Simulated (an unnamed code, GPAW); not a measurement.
# Polarisability and absorbance of two-dimensional TiS2 (model structure), part 2 of 2

Aim: how much light one layer of TiS2 (model structure) absorbs, and at which energies. The structure is a model built here, which may or may not match a known phase. The cell is first relaxed with the unnamed code.

GPAW 26.7.0; DFT, LDA, plane-wave PAW (GPAW data sets), scalar-relativistic, RPA, optical limit.

So far: Starting point; Relaxation.

## Step 3: Ground state

First the ground state: is it a metal or has it a gap?

This step: DFT, LDA, plane-wave PAW (GPAW data sets), scalar-relativistic, ground state (GPAW 26.7.0).

The cell differs from the one that the last finished run ended in (c 29.515 → 19.064 Å).

File gs.py:

```python
from ase import Atoms
from ase.dft.bandgap import bandgap
from gpaw import GPAW, PW, FermiDirac

atoms = Atoms(['Ti', 'S', 'S'],
              cell=[[3.312874999541, 0.000000000029, 0.000000000000],
                    [-1.656437499795, 2.869033909150, 0.000000000000],
                    [0.000000000000, 0.000000000000, 19.064441600000]],
              scaled_positions=[[0.333333333333, 0.666666666667, 0.500000000000],
                                [1.000000000000, 0.000000000000, 0.574569105600],
                                [0.666666666667, 0.333333333333, 0.425430894400]],
              pbc=[True, True, False])
atoms.calc = GPAW(mode=PW(400), xc='LDA', kpts={'size': (8, 8, 1), 'gamma': True},
                  occupations=FermiDirac(0.05), maxiter=150, txt='gs.txt')
print('energy (eV)', atoms.get_potential_energy())
print('Fermi level (eV)', atoms.calc.get_fermi_level())
print('valence electrons', atoms.calc.get_number_of_electrons())
print('gap (eV)', bandgap(atoms.calc, output=None)[0])
print('direct gap (eV)', bandgap(atoms.calc, direct=True, output=None)[0])
atoms.calc.write('gs.gpw')
```

Command:

```
> OMP_NUM_THREADS=1 python gs.py
```

Numbers of over 12 decimals in the logs are rounded to 6 here.

The program printed:

```text
__  _  _
 | _ |_)|_||  |
 |__||  | ||/\| - 26.7.0

Versions:
  Python: 3.12.14
  ASE:    3.29.0
  Numpy:  2.5.5
  Scipy:  1.18.1
  Libxc:  7.0.0

Input parameters:
  mode=PW(ecut=400.0),
  kpts=MonkhorstPack(size=(8, 8, 1), gamma=True),
  maxiter=150,
  occupations=Occupations(name='fermi-dirac', width=0.05, fixmagmom=False),
  xc=XC(name='LDA')

Diagonalizing LCAO Hamiltonian
Converting LCAO to pw mode

         Ti    S

            S

Atoms  # Å, Bohr magnetons
|   | symbol |         x |        y |         z |    initial magnetic moments |
| 0 |     Ti | -0.000000 | 1.912689 |  9.532221 | ( 0.0000,  0.0000,  0.0000) |
| 1 |      S |  3.312875 | 0.000000 | 10.953839 | ( 0.0000,  0.0000,  0.0000) |
| 2 |      S |  1.656437 | 0.956345 |  8.110602 | ( 0.0000,  0.0000,  0.0000) |

Unit cell  # Å
| periodic |         x |        y |         z |   lengths |     angles |
|      yes |  3.312875 | 0.000000 |  0.000000 |  3.312875 |  90.000000 |
|      yes | -1.656437 | 2.869034 |  0.000000 |  3.312875 |  90.000000 |
|       no |  0.000000 | 0.000000 | 19.064442 | 19.064442 | 120.000000 |

Number of symmetries: 6
Symmetry operations  # r_c * U_cc + t_c -> r_c
|   | kind |            matrix            |
| 0 |  σ   |  1, 1, 0,  0,-1, 0,  0, 0, 1 |
| 1 |  E   |  1, 0, 0,  0, 1, 0,  0, 0, 1 |
| 2 |  C3  |  0, 1, 0, -1,-1, 0,  0, 0, 1 |
| 3 |  σ   |  0,-1, 0, -1, 0, 0,  0, 0, 1 |
| 4 |  σ   | -1, 0, 0,  1, 1, 0,  0, 0, 1 |
| 5 |  C3  | -1,-1, 0,  1, 0, 0,  0, 0, 1 |

BZ-sampling:
  Number of BZ points: 64
  Number of IBZ points: 10

  Monkhorst-Pack size: [8, 8, 1]
  Monkhorst-Pack shift: [0.0625, 0.0625, 0.0]

K-points  # in reciprocal-cell coordinates
|   |                                coordinates |     weight |
| 0 | (  0.00000000,   0.00000000,   0.00000000) | 0.01562500 |
| 1 | (  0.12500000,   0.00000000,   0.00000000) | 0.09375000 |
| 2 | (  0.25000000,  -0.12500000,   0.00000000) | 0.09375000 |
| 3 | (  0.25000000,   0.00000000,   0.00000000) | 0.09375000 |
| 4 | (  0.37500000,  -0.12500000,   0.00000000) | 0.18750000 |
| 5 | (  0.37500000,   0.00000000,   0.00000000) | 0.09375000 |
| 6 | (  0.37500000,   0.37500000,   0.00000000) | 0.09375000 |
| 7 | (  0.50000000,   0.25000000,   0.00000000) | 0.09375000 |
| 8 | (  0.50000000,   0.37500000,   0.00000000) | 0.18750000 |
| 9 | (  0.50000000,   0.50000000,   0.00000000) | 0.04687500 |

Plane wave coefficients: 3351
Cutoff: 400.0 eV

Spin-components: 1 (collinear spins)
Bands:           19
Projectors:      16
Spin-degeneracy: 2
Datatype:        complex128

Parallelization:
  kpt:    1
  domain: 1
  band:   1

Density:
  Valence electrons: 24.0
  Components: 1
  Grid points: [16 16 90]
  Charge: 0.0  # |e|

Potential:
  Grid points: [16 16 90]

species:
  Ti:
    name:    Titanium
    id:
    Z:       22.0
    valence: 12
    core:    10
    charge:  0.0  # [|e|]
    compensation charges:
      type: gauss
      rc: 0.38  # [Å]
      lmax: 2
    cutoffs:
      filter: 2.23  # [Å]
      core: 1.02  # [Å]
    projectors
    | kind |    occ | energy [eV] | rcut [Å] |
    |   3s |  2.000 |     -62.257 |    1.270 |
    |   4s |  2.000 |      -4.593 |    1.270 |
    |   3p |  6.000 |     -38.791 |    1.058 |
    |   4p |  0.000 |      -1.536 |    1.058 |
    |   3d |  2.000 |      -4.463 |    1.058 |
    |    d |        |      22.748 |    1.058 |

    Using partial waves for Ti as LCAO basis

  S:
    name:    Sulfur
    id:
    Z:       16.0
    valence: 6
    core:    10
    charge:  0.0  # [|e|]
    compensation charges:
      type: gauss
      rc: 0.24  # [Å]
      lmax: 2
    cutoffs:
      filter: 1.77  # [Å]
      core: 1.66  # [Å]
    projectors
    | kind |    occ | energy [eV] | rcut [Å] |
    |   3s |  2.000 |     -17.278 |    0.974 |
    |   3p |  4.000 |      -7.106 |    0.979 |
    |    s |        |       9.933 |    0.974 |
    |    p |        |      20.105 |    0.979 |
    |    d |        |       0.000 |    0.900 |

    Using partial waves for S as LCAO basis

Reference energy: -44823.116946  # eV

eigensolver:
  PPCG
  Converge bands: occupied
  niter=2

density mixing:
  MSR1-Mixer
  Pratt-step length: 0.05
  Maximum mixing coefficient: 0.75
  Old densities: 10
  SVD Regularization: 0.005
  Good broyden scale: 1.0
  Trust region scale: 1.0
  Backstep threshold: 4.0
  History deletion threshold: 6.0
  Fourier metric: weight=20.0, sigma=0.015

occupation numbers:
  Fermi-Dirac:
    width: 0.0500  # eV

poisson solver:
  ecut: 3200.0  # eV

xc functional:
  name: None

convergence criteria:
- Maximum [total energy] change in last 3 cyles: 0.0005 eV / valence electron
- Maximum integral of absolute [dens]ity change: 0.0001 electrons / valence electron
- Maximum integral of absolute [eigenst]ate change: 4e-08 eV^2 / valence electron
maximum number of iterations: 150

SCF iterations
|iter     |      energy | eigst |  dens |
|iter:   1||  -21.415248 | +0.20 |       |
|iter:   2||  -21.230195 | -1.61 | -1.06 |
|iter:   3||  -20.683063 | -1.22 | -1.12 |
|iter:   4||  -20.665018 | -2.31 | -1.53 |
|iter:   5||  -20.669950 | -2.80 | -1.77 |
|iter:   6||  -20.659116c| -3.21 | -1.90 |
|iter:   7||  -20.659137c| -4.41 | -3.01 |
|iter:   8||  -20.659229c| -4.73 | -3.39 |
|iter:   9||  -20.659128c| -5.12 | -3.19 |
|iter:  10||  -20.659128c| -6.31 | -4.06c|
|iter:  11||  -20.659128c| -7.07 | -4.82c|
|iter:  12||  -20.659128c| -7.45c| -5.27c|

Converged in 12 steps
Energy contributions relative to reference atoms: (reference = -44823.116946)

Energy contributions:
  Kinetic:          22.694050
  Coulomb:         -24.141969
  Zero:              0.171745
  External:          0.000000
  Xc:              -19.379789
  Entropy:          -0.006331
  Spinorbit:         0.000000
  ----------------------------
  Free energy:     -20.662294
  Extrapolated:    -20.659128

dipole moment: (-5.828657, -8.886798, 0.000004)  # |e|*Ang

Fermi level: -2.306
Eigenvalues  # (at kpt = [0.000, 0.000, 0.000])
| band index |      eig [eV] | occ [0-2] |
|          0 |       -59.105 |     2.000 |
|        ... |               |           |
|          2 |       -35.616 |     2.000 |
|          3 |       -35.616 |     2.000 |
|          4 |       -16.044 |     2.000 |
|          5 |       -14.746 |     2.000 |
|          6 |        -7.145 |     2.000 |
|          7 |        -4.990 |     2.000 |
|          8 |        -4.990 |     2.000 |
|          9 |        -3.860 |     2.000 |
|         10 |        -2.024 |     0.007 |
|         11 |        -2.024 |     0.007 |
|         12 |        -1.754 |     0.000 |
|         13 |        -1.754 |     0.000 |
|         14 |        -1.214 |     0.000 |
|         15 |         1.686 |     0.000 |
|         16 |         1.686 |     0.000 |
|         17 |         3.054 |     0.000 |
|         18 |         3.308 |     0.000 |

No gap
No difference between direct/indirect transitions
vacuum-level: 3.642  # V

--- standard output ---
energy (eV) -20.659128
Fermi level (eV) -2.306092
valence electrons 24.0
gap (eV) 0.0
direct gap (eV) 0.0
```

This step gave:

- energy: -20.66 eV
- Fermi energy: -2.306 eV
- electrons: 24

There are states at the Fermi level within the smearing, so the occupations stay smeared and the carriers get a Drude term.

## Step 4: Bands for the response

The response needs many more empty bands than the density does.

This step: DFT, LDA, plane-wave PAW (GPAW data sets), scalar-relativistic, bands at fixed density (GPAW 26.7.0).

File nscf.py:

```python
from ase.dft.bandgap import bandgap
from gpaw import GPAW, FermiDirac

calc = GPAW('gs.gpw').fixed_density(kpts={'size': (27, 27, 1), 'gamma': True}, nbands=52, convergence={'bands': 46},
                                    occupations=FermiDirac(0.05), txt='nscf.txt')
print('gap (eV)', bandgap(calc, output=None)[0])
print('direct gap (eV)', bandgap(calc, direct=True, output=None)[0])
print('top band over the Fermi level (eV)', min(calc.get_eigenvalues(kpt=k)[45] for k in range(len(calc.get_ibz_k_points()))) - calc.get_fermi_level())
calc.write('full.gpw', mode='all')
```

Command:

```
> OMP_NUM_THREADS=1 python nscf.py
```

The program printed:

```text
Diagonalizing LCAO Hamiltonian
Converting LCAO to pw mode
convergence criteria:
- Maximum integral of absolute [eigenst]ate change: 4e-08 eV^2 / valence electron
maximum number of iterations: 150

SCF iterations
|iter     |      energy | eigst |  dens |
|iter:   1||             | +3.35 |       |
|iter:   2||             | +2.00 |       |
|iter:   3||             | +1.11 |       |
|iter:   4||             | +0.04 |       |
|iter:   5||             | -0.95 |       |
|iter:   6||             | -1.84 |       |
|iter:   7||             | -2.66 |       |
|iter:   8||             | -3.43 |       |
|iter:   9||             | -4.17 |       |
|iter:  10||             | -4.87 |       |
|iter:  11||             | -5.56 |       |
|iter:  12||             | -6.21 |       |
|iter:  13||             | -6.78 |       |
|iter:  14||             | -7.27 |       |
|iter:  15||             | -7.64c|       |
SCF steps: 15
  __  _  _
 | _ |_)|_||  |
 |__||  | ||/\| - 26.7.0

Versions:
  Python: 3.12.14
  ASE:    3.29.0
  Numpy:  2.5.5
  Scipy:  1.18.1
  Libxc:  7.0.0

Input parameters:
  mode=PW(ecut=400.0),
  convergence={'bands': 46},
  gpts=array([16, 16, 90]),
  kpts=MonkhorstPack(size=(27, 27, 1), gamma=True),
  maxiter=150,
  nbands=52,
  occupations=Occupations(name='fermi-dirac', width=0.05, fixmagmom=False),
  parallel={},
  xc=XC(name='LDA')

--- standard output ---
gap (eV) 0.0
direct gap (eV) 0.0
top band over the Fermi level (eV) 18.032963
```

## Step 5: Dielectric function, RPA

Local fields let the induced charge screen the field inside the cell, which as a rule lowers ε, most along directions where the density is uneven.

This step: DFT, LDA, plane-wave PAW (GPAW data sets), scalar-relativistic, RPA, optical limit (GPAW 26.7.0).

File df.py:

```python
from gpaw.response.df import DielectricFunction

df = DielectricFunction('full.gpw', frequencies={'type': 'nonlinear', 'domega0': 0.03, 'omega2': 8},
                        ecut=80,
                        eta=0.2,
                        nbands=46,
                        truncation='2D',
                        rate=0.03,
                        txt='df.txt')
for direction in ['x', 'z']:
    df.get_polarizability(xc='RPA', direction=direction, filename=f'df_{direction}.csv')
```

Command:

```
> OMP_NUM_THREADS=1 python df.py
```

The program printed:

```text
Using integrator: PointIntegrator
NonLinearFrequencyDescriptor(from 0.000 to 79.533 eV, 519 points)
Nonperiodic BCs:  [False False  True]
Using integrator: PointIntegrator
NonLinearFrequencyDescriptor(from 0.000 to 79.533 eV, 519 points)
Nonperiodic BCs:  [False False  True]
Using integrator: PointIntegrator

Calculating chi0 body with:
    Ground state adapter containing:
    Number of spins: 1
    Number of kpoints: 729
    Number of irreducible kpoints: 75
    Number of completely occupied states: 10
    Number of partially occupied states: 14

    Linear response parametrization:
    q_c: [0.0, 0.0, 0.0]
    Number of frequency points: 519
    Planewave cutoff: 80.0
    Number of bands: 46
    Number of planewaves: 321
    Broadening (eta): 0.2

Integrating chi0 body.

Symmetries of q_c:
    Direct symmetries (Uq -> q): 6
    Indirect symmetries (TUq -> q): 6
In total 12 allowed symmetries.

75 groups of equivalent kpoints. 89.711934% reduction.

Integral kind: spectral function

Calculating chi0 optical extensions with:
    Ground state adapter containing:
    Number of spins: 1
    Number of kpoints: 729
    Number of irreducible kpoints: 75
    Number of completely occupied states: 10
    Number of partially occupied states: 14

    Linear response parametrization:
    Number of frequency points: 519
    Planewave cutoff: 80.0
    Number of bands: 46
    Number of planewaves: 321
    Broadening (eta): 0.2
Integrating chi0 head and wings.

Symmetries of q_c:
    Direct symmetries (Uq -> q): 6
    Indirect symmetries (TUq -> q): 6
In total 12 allowed symmetries.

75 groups of equivalent kpoints. 89.711934% reduction.

Integral kind: spectral function wings

Calculating drude chi0 with:
    Number of frequency points:519
    Plasma frequency decay rate: 0.03 eV

    Ground state adapter containing:
    Number of spins: 1
    Number of kpoints: 729
    Number of irreducible kpoints: 75
    Number of completely occupied states: 10
    Number of partially occupied states: 14

Symmetries of q_c:
    Direct symmetries (Uq -> q): 6
    Indirect symmetries (TUq -> q): 6
In total 12 allowed symmetries.

75 groups of equivalent kpoints. 89.711934% reduction.

Integral kind: intraband
Plasma frequency:
[[1.28+0.j 0.  -0.j 0.  +0.j]
 [0.  -0.j 1.28+0.j 0.  -0.j]
 [0.  +0.j 0.  -0.j 0.  +0.j]]
```

Read-outs, printed or worked out from the files:

* strongest absorbance peak: 4.260 eV
* peak absorbance: 11.21 %

Some rows of df_x.csv (energy; Re and Im without local fields; Re and Im with them):

```text
0.000000, 2787.462230, 0.000000, 2786.886014, 0.000000
0.460735, -1.537908, 3.357277, -2.114092, 3.276126
0.943989, 7.808298, 5.841962, 7.163038, 5.469312
1.451455, 3.122347, 12.656885, 3.567268, 12.033610
1.984998, -1.202697, 4.903025, -1.344178, 5.067835
2.546682, 0.892445, 2.555617, 0.513406, 2.568308
3.138794, 1.941766, 3.111142, 1.518286, 2.924063
3.763875, 2.484364, 3.575490, 2.023061, 3.200519
4.424758, 0.379424, 5.024716, 0.411247, 4.378590
5.124608, -0.539090, 3.973456, -0.264502, 3.665734
5.866977, -1.303562, 2.533542, -1.241638, 2.594827
6.655862, -0.963429, 1.330298, -1.096721, 1.331267
7.495775, -0.263444, 0.919404, -0.425909, 0.878891
8.391833, 0.511431, 1.505999, 0.262212, 1.372115
9.349861, 0.228116, 1.799987, -0.086602, 1.523194
10.376517, -0.136768, 2.326194, -0.301590, 1.727818
11.479449, -0.934769, 1.665827, -0.876235, 1.161159
12.667487, -1.009291, 1.304907, -0.646319, 0.856421
13.950874, -1.127086, 1.045638, -0.566078, 0.794278
15.341572, -0.978331, 0.491518, -0.676928, 0.583281
16.853625, -0.809010, 0.311375, -0.468026, 0.390994
```

Table of absorbance of the free sheet, E ∥ x by photon energy; read off at these points:

photon energy (eV), absorbance of the free sheet, E ∥ x (%) and a bar:
```
     0.50        1.0 
     1.00        3.6 ########
     1.50       10.2 ###########################
     2.00        5.9 ###############
     2.50        4.0 #########
     3.00        5.1 ############
     3.50        5.9 ###############
     4.00        9.1 ########################
     4.24       11.2 ##############################
     4.50       10.8 #############################
     5.00       10.4 ############################
     5.50       10.6 ############################
     6.00        8.5 ######################
     6.50        6.1 ###############
     7.00        4.9 ############
     7.50        4.0 #########
     8.00        5.0 ############
     8.50        7.4 ###################
     9.00        7.8 ####################
     9.50        8.3 ######################
    10.00        9.3 #########################
    10.50       10.5 ############################
    10.59       10.6 ############################
    11.00        9.6 #########################
    11.50        7.7 ####################
    12.00        6.7 #################
    12.50        6.5 ################
    13.00        6.4 ################
    13.50        6.1 ###############
    14.00        6.6 #################
    14.50        6.2 ###############
    15.00        6.0 ###############
    15.50        5.1 ############
    16.00        4.5 ##########
    16.50        3.8 ########
    17.00        4.2 ##########
    17.50        4.2 ##########
```

The Im polarisability per area has structure finer than the step of the table below, so its rows give means over 1 eV, whole bins alone (the curve runs from 0.305 to 17.9 eV). Peaks (eV: height): E ∥ x 1.5: 12.1, 4.2: 4.70; E ∥ z 12.8: 0.228.

The Im polarisability per area by photon energy; means over each step:

```
photon energy (eV)  E ∥ x (Å)  E ∥ z (Å)
                 1       6.67     7.9e-4
                 2       5.68    0.00320
                 3       2.68    0.00846
                 4       3.84    0.00923
                 5       3.75     0.0118
                 6       2.45     0.0156
                 7       1.17     0.0564
                 8       1.07     0.0769
                 9       1.51     0.0774
                10       1.63     0.0740
                11       1.51      0.124
                12      0.971      0.165
                13      0.820      0.212
                14      0.780      0.191
                15      0.649      0.183
                16      0.457      0.260
                17      0.397      0.340
```

Table of Re polarisability per area by photon energy:

```
photon energy (eV)  E ∥ x (Å)  E ∥ z (Å)
                 1       7.45      0.351
                 2      -1.35      0.356
                 3       1.65      0.358
                 4       2.19      0.369
                 5     -0.197      0.378
                 6      -1.24      0.403
                 7     -0.731      0.418
                 8      0.152      0.428
                 9   -0.00214      0.411
                10     -0.183      0.447
                11     -0.793      0.453
                12     -0.732      0.501
                13     -0.630      0.435
                14     -0.571      0.424
                15     -0.656      0.505
                16     -0.632      0.546
                17     -0.465      0.578
```

## Step 6: What came out

```yaml
strongest_absorbance_peak: 4.26 eV
peak_absorbance: 11.2 %
```

What this shows: At this level (LDA, RPA) the TiS2 sheet is metallic or nearly so and absorbs 4.2 % of green light at normal incidence. In the base run the highest peak of the absorbance, the carriers’ rise at the lowest energies apart, is 11.2 % of normally incident light, at 4.26 eV (E ∥ x, up to 18 eV). The carriers' damping of 0.03 eV is typed, not computed; it shapes the response at the lowest energies. The run has no spin polarisation; magnetic order or correlation, untested here, could change the spectrum. The sum runs over mesh points, so small or evenly spaced maxima can still be ripples of the mesh. The curves end at 18 eV, about where the summed bands run out. GPAW gives the polarisability directly, with the Coulomb interaction cut off across the sheet. In this version of GPAW the matrix elements of the optical limit are incomplete, which can lower ε − 1 by up to a tenth where first-row anions or d states rule, and shift it by more in d metals. GPAW's carrier term has the form −ωp²/(ω + i·rate)², which damps like twice the rate and fails at low energy, so the curves leave the lowest energies out.

[Machine, clock and banner lines and Python warnings are left out of the logs.]

[Logs are printed without paths, hosts, clocks, repeated set-up lines and the standing remarks that a program may print on its own settings, such as how far it seeks lower states.]

[Hosts, paths, dates, database ids (printed as entryN), source tags and the programs' standing remarks are cut or masked in the printed files.]
